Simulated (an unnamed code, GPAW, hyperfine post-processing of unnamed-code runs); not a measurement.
# An unknown centre in HfO2

A crystal of HfO2 holds a paramagnetic centre. Its spectra are simulated from first-principles parameters (PBE+U).

Powder spectrum at 9.3 GHz, first derivative, Gaussian lines 0.1 mT wide from peak to peak, natural isotopes.

Extrema, weak ones left out (mT: height): 330.27: +1.00, 330.38: -1.00.

Powder spectrum at 3.5 GHz, first derivative, Gaussian lines 0.5 mT wide from peak to peak, natural isotopes.

Extrema, weak ones left out (mT: height): 124.06: +1.00, 124.57: -1.00.

ENDOR resolves, among others, these couplings (principal values, MHz): 1 × ⁵⁷Fe: -15.8, -15.8, -15.8.

**Question.** What is the centre: which defect, spin and site?

The model behind the spectra: Fe³⁺ on a Hf site, cell charge -1, S = 5/2, g = 2.0116 (isotropic), D = 0. The shift from the free-electron value is small, as for a half-filled shell without orbital momentum. Other centres could give a similar pattern.

Measured cost of this study's runs, whether or not they are used above (PBE+U, spin-polarised, Hf7FeO16, 24 atoms, charge -1, k-mesh 2×2×2), on shared hosts:

| program | run | cutoff | hardware | wall time |
| --- | --- | --- | --- | --- |
| unnamed code | relaxation of atoms and fields at the nuclei | 420 eV | 4 threads of Intel Xeon Platinum 8488C (Sapphire Rapids) | 14 s |
| unnamed code | SCF, magnetic anisotropy and fields at the nuclei | 420 eV | 4 threads of Intel Xeon Platinum 8488C (Sapphire Rapids) | 95 s |

[Hosts, paths, dates, database ids (printed as entryN), source tags and the programs' standing remarks are cut or masked in the printed files.]
